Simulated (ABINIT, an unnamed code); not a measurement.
# MgS (F-43m): elastic constants by linear response

Wanted: the second derivatives of the energy of MgS (F-43m) by strain, field and displacement.

Calculated with ABINIT 10.8.3; DFT LDA, scalar-relativistic, plane waves, PseudoDojo norm-conserving pseudopotentials.

Report form: the programs' logs are mostly left out.

## Step 1: Starting point

It takes space group F-43m (No. 216, cubic). The conventional cell has a = 5.666 Å, b = 5.666 Å, c = 5.666 Å, α = 90.00°, β = 90.00°, γ = 90.00°. Mg has 4 S at 2.45 Å nearest. S has 4 Mg at 2.45 Å nearest. Farther neighbours and most contacts between anions are not listed.

## Step 2: A probe with smearing

A first run with smearing and empty bands tells whether the crystal has a gap, which decides between fixed occupations and smearing later on.

probe.abi

```
# ground state
tolvrs 1.0d-08
prtden 1
prtwf 1

# basis, mesh and filling
ecut 47.0
ecutsm 3.0
ngkpt 6 6 6
nshiftk 1
shiftk 0.0 0.0 0.0
istwfk *1
occopt 7
tsmear 0.005
nband 14
nstep 100
diemac 9.0
prtebands 0
prtgsr 0

# cell and atoms
acell 3*1.0 Angstrom
rprim 
    -2.83312005 0.0 2.83312005
    0.0 2.83312005 2.83312005
    -2.83312005 2.83312005 0.0
ntypat 2
znucl 12 16
natom 2
typat 1 2
xred 
    0.0 0.0 0.0
    0.75 0.75 0.75
pp_dirpath "./pseudo"
pseudos "Mg.upf, S.upf"
```

Launch:

```
$ OMP_NUM_THREADS=1 mpirun -n 4 abinit probe.abi > probe.log
```

On 4 MPI ranks of Arm Neoverse V2, shared host.

Numbers from this step:

```yaml
volume_per_atom: 22.74 Å³
pressure: -2.118 GPa
gap_on_the_k_mesh: 3.166 eV
```

A gap of 3.2 eV opens on this mesh, so the crystal is taken as an insulator.

## Step 3: Relaxing the cell and atoms

The harmonic expansion needs vanishing forces, and a free crystal bears no stress, so cell and atoms are brought to rest. Stress is more sensitive to the basis than forces are: the last 3 Ha under the cutoff are smoothed with ecutsm.

relax.abi

```
# relaxation
ionmov 2
optcell 2
dilatmx 1.08
ntime 40
tolmxf 1.0d-05
tolvrs 1.0d-14
prtwf 0
prtden 0
chksymtnons 0

# basis, mesh and filling
ecut 47.0
ecutsm 3.0
ngkpt 6 6 6
nshiftk 1
shiftk 0.0 0.0 0.0
istwfk *1
occopt 1
nband 8
nstep 100
diemac 9.0
prtebands 0
prtgsr 0

# cell and atoms
acell 3*1.0 Angstrom
rprim 
    -2.83312005 0.0 2.83312005
    0.0 2.83312005 2.83312005
    -2.83312005 2.83312005 0.0
ntypat 2
znucl 12 16
natom 2
typat 1 2
xred 
    0.0 0.0 0.0
    0.75 0.75 0.75
pp_dirpath "./pseudo"
pseudos "Mg.upf, S.upf"
```

Launch:

```
$ OMP_NUM_THREADS=1 mpirun -n 4 abinit relax.abi > relax.log
```

Relaxation path:

| step | energy less that of the first step (eV) | largest force (eV/Å) | volume (Å³) |
| --- | --- | --- | --- |
| 1 | 0.0000 | 0.0000 | 45.48 |
| 2 | -0.0036 | 0.0000 | 45.19 |
| 3 | -0.0113 | 0.0000 | 43.76 |
| 4 | -0.0113 | 0.0000 | 43.82 |
| 5 | -0.0113 | 0.0000 | 43.82 |

| conventional cell, symmetrised | before | after | change |
| --- | --- | --- | --- |
| a (Å) | 5.666 | 5.596 | -1.2 % |
| b (Å) | 5.666 | 5.596 | -1.2 % |
| c (Å) | 5.666 | 5.596 | -1.2 % |
| volume (Å³/atom) | 22.74 | 21.91 | -3.7 % |

Final coordinates:

```
Mg S
1.0
    -2.79819    0.00000    2.79819
     0.00000    2.79819    2.79819
    -2.79819    2.79819    0.00000
Mg S
1 1
Direct
  0.00000 0.00000 0.00000
  0.75000 0.75000 0.75000
```

Numbers from this step:

```yaml
volume_per_atom: 21.91 Å³
pressure: -5.63e-6 GPa
```

The volume changes by -3.7 % in this run and stands -3.7 % from the first cell.

## Step 4: Self-consistent run for the response

The response is built on these wavefunctions, so the potential is converged far more tightly than an energy would need. ecutsm smooths the kinetic energy at the cutoff, which the strain response needs since the basis changes with the cell.

gs.abi

```
# ground state
tolvrs 1.0d-16
prtden 1
prtwf 1

# basis, mesh and filling
ecut 47.0
ecutsm 3.0
ngkpt 8 8 8
nshiftk 1
shiftk 0.0 0.0 0.0
istwfk *1
occopt 1
nband 8
nstep 100
diemac 9.0
prtebands 0
prtgsr 0

# cell and atoms
acell 3*1.0 Angstrom
rprim 
    -2.798193237 0.0 2.798193237
    0.0 2.798193237 2.798193237
    -2.798193237 2.798193237 0.0
ntypat 2
znucl 12 16
natom 2
typat 1 2
xred 
    0.0 0.0 0.0
    0.75 0.75 0.75
pp_dirpath "./pseudo"
pseudos "Mg.upf, S.upf"
```

Launch:

```
$ OMP_NUM_THREADS=1 mpirun -n 4 abinit gs.abi > gs.log
```

Numbers from this step:

- pressure: -0.004539 GPa

The cell stands at -0.0045 GPa, close enough for phonons.

## Step 5: The gap at rest

Empty bands on the ground state's density check that the gap assumed so far is there in this cell.

gap.abi

```
# empty bands on the ground state's density
iscf -2
getden_filepath "gso_DEN"
tolwfr 1.0d-12
nbdbuf 2
prtwf 0

# basis, mesh and filling
ecut 47.0
ecutsm 3.0
ngkpt 8 8 8
nshiftk 1
shiftk 0.0 0.0 0.0
istwfk *1
occopt 1
nband 12
nstep 100
diemac 9.0
prtebands 0
prtgsr 0

# cell and atoms
acell 3*1.0 Angstrom
rprim 
    -2.798193237 0.0 2.798193237
    0.0 2.798193237 2.798193237
    -2.798193237 2.798193237 0.0
ntypat 2
znucl 12 16
natom 2
typat 1 2
xred 
    0.0 0.0 0.0
    0.75 0.75 0.75
pp_dirpath "./pseudo"
pseudos "Mg.upf, S.upf"
```

Launch:

```
$ OMP_NUM_THREADS=1 mpirun -n 4 abinit gap.abi > gap.log
```

Hardware: 4 MPI ranks.

Numbers from this step:

```yaml
gap_on_the_k_mesh: 3.351 eV
```

In this cell the gap on the mesh is 3.4 eV, direct, so fixed occupations hold.

## Step 6: Zone-centre response

The derivative of the wavefunctions by k comes first, since the response to a field is built on it; then the field and the displacements that symmetry doesn't supply are solved at q = 0. Strain perturbations add the elastic and piezoelectric tensors.

It reads the wavefunctions written in step 4.

dfpt_gamma.abi

```
ndtset 2

# common to the responses
getwfk_filepath "gso_WFK"
kptopt 2
nqpt 1
qpt 0.0 0.0 0.0
asr 0
chneut 0

# d/dk
rfelfd1 2
rfdir1 1 1 1
iscf1 -3
tolwfr1 1.0d-20

# displacements, field, strain
rfphon2 1
rfatpol2 1 2
rfdir2 1 1 1
rfelfd2 3
getddk2 1
rfstrs2 3
tolvrs2 1.0d-10
prtwf2 0

# basis, mesh and filling
ecut 47.0
ecutsm 3.0
ngkpt 8 8 8
nshiftk 1
shiftk 0.0 0.0 0.0
istwfk *1
occopt 1
nband 8
nstep 100
diemac 9.0
prtebands 0
prtgsr 0

# cell and atoms
acell 3*1.0 Angstrom
rprim 
    -2.798193237 0.0 2.798193237
    0.0 2.798193237 2.798193237
    -2.798193237 2.798193237 0.0
ntypat 2
znucl 12 16
natom 2
typat 1 2
xred 
    0.0 0.0 0.0
    0.75 0.75 0.75
pp_dirpath "./pseudo"
pseudos "Mg.upf, S.upf"
```

Launch:

```
$ OMP_NUM_THREADS=1 mpirun -n 4 abinit dfpt_gamma.abi > dfpt_gamma.log
```

Read from the output:

* miss of the charge sum rule: 0.002441 e
* largest acoustic frequency at the zone centre before the sum rule: 2.9 cm⁻¹
* highest optical zone-centre mode (no LO-TO term): 343.3 cm⁻¹
* lowest optical zone-centre mode: 343.3 cm⁻¹
* mean high-frequency dielectric constant: 4.213
* largest Born charge in size (third of the trace): 1.876 e

Born charge (rows field, columns displacement), before the sum rule (e), principal values of the symmetric part by kind of site:

| atom | atoms with these values | low | middle | high | mean |
| --- | --- | --- | --- | --- | --- |
| Mg1 | 1 | 1.87 | 1.87 | 1.87 | 1.87 |
| S2 | 1 | -1.88 | -1.88 | -1.88 | -1.88 |

In full for S2:

```
-1.88  0.00  0.00
 0.00 -1.88  0.00
 0.00  0.00 -1.88
```

High-frequency dielectric tensor:

```
4.21 0.00 0.00
0.00 4.21 0.00
0.00 0.00 4.21
```

The acoustic modes at Γ come out as far as 2.9 cm⁻¹ from zero, where they should vanish, a small numerical error; the Born charges miss their sum rule by 0.0024 e, which is good.

## Step 7: Modes with the sum rule

anaddb reads the merged derivatives, imposes the acoustic sum rule and charge neutrality, and adds the LO-TO term along chosen directions. Relaxed-ion constants follow from the clamped ones, the internal strain and the force constants.

anaddb.abi

```
ddb_filepath "gamma_DDB"
output_file "anaddb.abo"
outdata_prefix "anaddb"
asr 1
chneut 1
enunit 2
eivec 1
nph1l 1
qph1l 0.0 0.0 0.0 1.0
dieflag 3
nph2l 3
qph2l 
    1.0 0.0 0.0 0.0
    0.0 0.0 1.0 0.0
    1.0 1.0 1.0 0.0
elaflag 3
instrflag 1
piezoflag 3
```

mrgddb.in

```
gamma_DDB
merged
2
dfpt_gammao_DS2_DDB
gso_DDB
```

Launch:

```
$ mrgddb < mrgddb.in > mrgddb.log
$ OMP_NUM_THREADS=1 anaddb anaddb.abi > anaddb.log
```

This step gave:

- mean static dielectric constant: 6.636
- highest mode moved by the LO-TO term: 430.9 cm⁻¹

No LO-TO term; unit eigenvectors of the mass-weighted matrix, from anaddb's displacements. Modes at Γ, with each element's share of the kinetic energy:

| mode | frequency (cm⁻¹) | symmetry | Mg % | S % |
| --- | --- | --- | --- | --- |
| 1 | 0.0 | acoustic | 43 | 57 |
| 2 | 0.0 | acoustic | 43 | 57 |
| 3 | 0.0 | acoustic | 43 | 57 |
| 4 | 343.3 | T2 | 57 | 43 |
| 5 | 343.3 | T2 | 57 | 43 |
| 6 | 343.3 | T2 | 57 | 43 |

Displacements in mode 4 (343.3 cm⁻¹), the largest set to 1:
```
Mg1  0.00  0.00 -1.00
S2   0.00  0.00  0.76
```

Trace of the oscillator strength, degenerate modes summed. Lines of the infrared spectrum (strongest = 100):

| position (cm⁻¹) | lines merged | IR intensity, relative |
| --- | --- | --- |
| 343 | 3 | 100 |

Static dielectric tensor (ions relaxed, fixed cell):

```
6.64 0.00 0.00
0.00 6.64 0.00
0.00 0.00 6.64
```

C, clamped ions (GPa):

```
74.59 54.77 54.77  0.00  0.00  0.00
54.77 74.59 54.77  0.00  0.00  0.00
54.77 54.77 74.59  0.00  0.00  0.00
 0.00  0.00  0.00 55.94  0.00  0.00
 0.00  0.00  0.00  0.00 55.94  0.00
 0.00  0.00  0.00  0.00  0.00 55.94
```

C, relaxed ions (GPa):

```
74.59 54.77 54.77  0.00  0.00  0.00
54.77 74.59 54.77  0.00  0.00  0.00
54.77 54.77 74.59  0.00  0.00  0.00
 0.00  0.00  0.00 28.81  0.00  0.00
 0.00  0.00  0.00  0.00 28.81  0.00
 0.00  0.00  0.00  0.00  0.00 28.81
```

Piezoelectric e, clamped ions (C/m²). Tensor:

| field along | xx | yy | zz | yz | xz | xy |
| --- | --- | --- | --- | --- | --- | --- |
| x | 0 | 0 | 0 | -0.4262 | 0 | 0 |
| y | 0 | 0 | 0 | 0 | -0.4262 | 0 |
| z | 0 | 0 | 0 | 0 | 0 | -0.4262 |

Piezoelectric e, relaxed ions (C/m²). Tensor:

| field along | xx | yy | zz | yz | xz | xy |
| --- | --- | --- | --- | --- | --- | --- |
| x | 0 | 0 | 0 | 0.3368 | 0 | 0 |
| y | 0 | 0 | 0 | 0 | 0.3368 | 0 |
| z | 0 | 0 | 0 | 0 | 0 | 0.3368 |

The rule moves no optical mode by more than 0.1 cm⁻¹.

## Step 8: Finite strains in the unnamed code

Finite strains of the cell give the same constants by another road.

This step: DFT LDA, scalar-relativistic, plane waves, PseudoDojo norm-conserving pseudopotentials (unnamed code).

input.yaml

```yaml
crystal:
  lattice:
    - [-2.7981932368, 0.0, 2.7981932368]
    - [0.0, 2.7981932368, 2.7981932368]
    - [-2.7981932368, 2.7981932368, 0.0]
  atoms:
    - { symbol: Mg, position: [0.0, 0.0, 0.0] }
    - { symbol: S, position: [0.75, 0.75, 0.75] }
kpoints:
  mp_grid: { grid: [8, 8, 8] }
hamiltonian:
  xc: lda
  pseudopotentials: { kind: nc, accuracy: standard }
scf:
  occupations: { method: fixed }
output:
  forces: true
  stress: true
  eigenvalues: true
basis:
  ecutwfc: 1278.935
elastic:
  mode: relaxed_ion
```

Launch:

```
$ dft run input.yaml --threads 4 --pin off --max-ram 8192MiB --backend cpu --events-out ev --progress --plain --runs-dir out
```

It took 44 s on 4 threads; peak memory 0.65 GiB.

Numbers from this step:

* pressure: -0.005570 GPa

The Voigt bulk modulus by finite strains is 61.37 GPa.

## Step 9: Side by side

The two runs side by side. Further quantities:

| quantity | ABINIT | unnamed code |
| --- | --- | --- |
| C11 (GPa) | 74.59 | 74.58 |
| C12 (GPa) | 54.77 | 54.76 |
| C13 (GPa) | 54.77 | 54.76 |
| C22 (GPa) | 74.59 | 74.58 |
| C23 (GPa) | 54.77 | 54.76 |
| C33 (GPa) | 74.59 | 74.58 |
| C44 (GPa) | 28.81 | 28.81 |
| C55 (GPa) | 28.81 | 28.81 |
| C66 (GPa) | 28.81 | 28.81 |

## Step 10: What came out

| Property | Result |
| --- | --- |
| space group after relaxation | F-43m |
| volume per atom | 21.9 Å³ |
| highest optical zone-centre mode (no LO-TO term) | 343.3 cm⁻¹ |
| highest mode moved by the LO-TO term | 430.9 cm⁻¹ |
| mean high-frequency dielectric constant | 4.21 |
| largest Born charge in size (third of the trace) | 1.88 e |
| mean static dielectric constant | 6.64 |
| C11, C33, C44, C12 (relaxed ions) | 74.59, 74.59, 28.81, 54.77 GPa |
| imaginary optical modes at the zone centre (no q mesh in this session) | none |

MgS (F-43m) has a bulk modulus of 61.38 GPa (Voigt mean, relaxed ions). Its largest piezoelectric constant is 0.34 C/m² in size. At the LDA level the optical modes of MgS (F-43m) at the zone centre (no LO-TO term) lie at 343 cm⁻¹. Along the directions run, the highest mode that the macroscopic field moves lies at 431 cm⁻¹. Lattice motion raises the mean dielectric constant from 4.213 to 6.636. Letting the ions relax under strain lowers the stiffness by up to 27 GPa. Strain response and finite strains agree within 0.0 % of the largest constant. The Born charge of Mg is 1.874 e against a formal charge of +2, close to the ionic value. The Lyddane-Sachs-Teller relation holds: (ωLO/ωTO)² is 1.58 and ε₀/ε∞ is 1.58. These are harmonic frequencies at zero temperature: anharmonic shifts and linewidths and thermal expansion are left out. The structure comes from a database and need not be the phase that is stable at ambient conditions.

[Host names and launcher messages were left out of these logs when they were recorded.]

[Logs are printed without paths, hosts, clocks, repeated set-up lines and the standing remarks that a program may print on its own settings, such as how far it seeks lower states.]

[Hosts, paths, dates, database ids (printed as entryN), source tags and the programs' standing remarks are cut or masked in the printed files.]
